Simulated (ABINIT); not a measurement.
Planning a run of ABINIT 10.8.3 on Ca2Sn (Fm-3m). The input:

```
acell 3*1.0 Angstrom
rprim 
  0.000000000000 3.780530860000 3.780530860000
  3.780530860000 0.000000000000 3.780530860000
  3.780530860000 3.780530860000 -0.000000000000
ntypat 2
znucl 20 50
natom 3
typat 1 1 2
xred 
  0.750000000000 0.750000000000 0.750000000000
  0.250000000000 0.250000000000 0.250000000000
  0.000000000000 0.000000000000 0.000000000000
pp_dirpath "pseudos"
pseudos "Ca.upf, Sn.upf"
ecut 38
ngkpt 2 2 2
nshiftk 1
shiftk 0 0 0
kptopt 1
chksymbreak 0
istwfk *1
occopt 1
irdwfk 1
optdriver 3
nband 65
ecuteps 3.2
inclvkb 2
awtr 1
symchi 1
gwcalctyp 28
mbpt_sciss 0.433 eV
nqptdm 1
qptdm 
  0 0 0
indata_prefix "in"
outdata_prefix "out"
tmpdata_prefix "tmp"
```

```sh
OMP_NUM_THREADS=1 mpirun -n 4 abinit run.abi > log
```

Question: How long will it take on 4 MPI ranks of AMD EPYC 7571, shared host, and how much memory?

It took 15 s; on shared hardware allow 7.7 s to 31 s. Peak host memory was 0.9 GiB.

[Paths, hosts, dates, memory and timing lines, banners, echoed tables and standing remarks are left out of the program output.]

[Logs are printed without paths, hosts, clocks, repeated set-up lines and the standing remarks that a program may print on its own settings, such as how far it seeks lower states.]

[Runs of the session that timed out or met a known fault of the program may be left out.]

[Hosts, paths, dates, database ids (printed as entryN), source tags and the programs' standing remarks are cut or masked in the printed files.]

[G0W0 gaps are taken among the corrected bands and points alone; a level outside them can change the order at an edge.]

[Where the unnamed code stands beside ABINIT at settings called matched, ABINIT's density can come from a denser mesh and the files from another edition; pairs whose starting gaps differed by over 0.03 eV were left out, so agreement reads better than it is.]
